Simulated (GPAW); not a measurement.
Planning a run of GPAW 26.7.0 on LiBr (Fm-3m). The input:

```python
import json
import numpy as np
from gpaw.mpi import world
from gpaw.response.g0w0 import G0W0

gw = G0W0('full.gpw',
    filename='gw',
    kpts=[0],
    bands=(2, 6),
    ecut=125,
    nbands=132,
    integrate_gamma='WS',
    ppa=True)
gw.calculate()
res = {mode: {k: v for k, v in r.items() if k != 'sigma_eskwn'}
       for mode, r in gw.all_results.items()}

if world.rank == 0:
    with open('result.json', 'w') as f:
        json.dump(res, f, default=lambda x: x.tolist())
```

```sh
mpirun -n 4 gpaw python run.py
```

The stored states that it reads are on a 4×4×4 mesh. The structure is cubic, space group Fm-3m (No. 225). Conventional cell: a = 5.501 Å, b = 5.501 Å, c = 5.501 Å, α = 90.00°, β = 90.00°, γ = 90.00°. Nearest to Li lie 6 Br at 2.75 Å. Nearest to Br lie 6 Li at 2.75 Å. Farther neighbours and most contacts between anions are not listed.

Q: Estimate wall time and host memory on 4 MPI ranks of Arm Neoverse V1, shared host.

It took 22 s; on shared hardware allow 11 s to 44 s. Peak host memory was 0.99 GiB.

The screening grows as filled bands × empty bands × pairs of k points, times the square of the screening basis for the matrix.

[Paths, hosts, dates, memory and timing lines, banners, echoed tables and standing remarks are left out of the program output.]

[Logs are printed without paths, hosts, clocks, repeated set-up lines and the standing remarks that a program may print on its own settings, such as how far it seeks lower states.]

[Runs of the session that timed out or met a known fault of the program may be left out.]

[Hosts, paths, dates, database ids (printed as entryN), source tags and the programs' standing remarks are cut or masked in the printed files.]
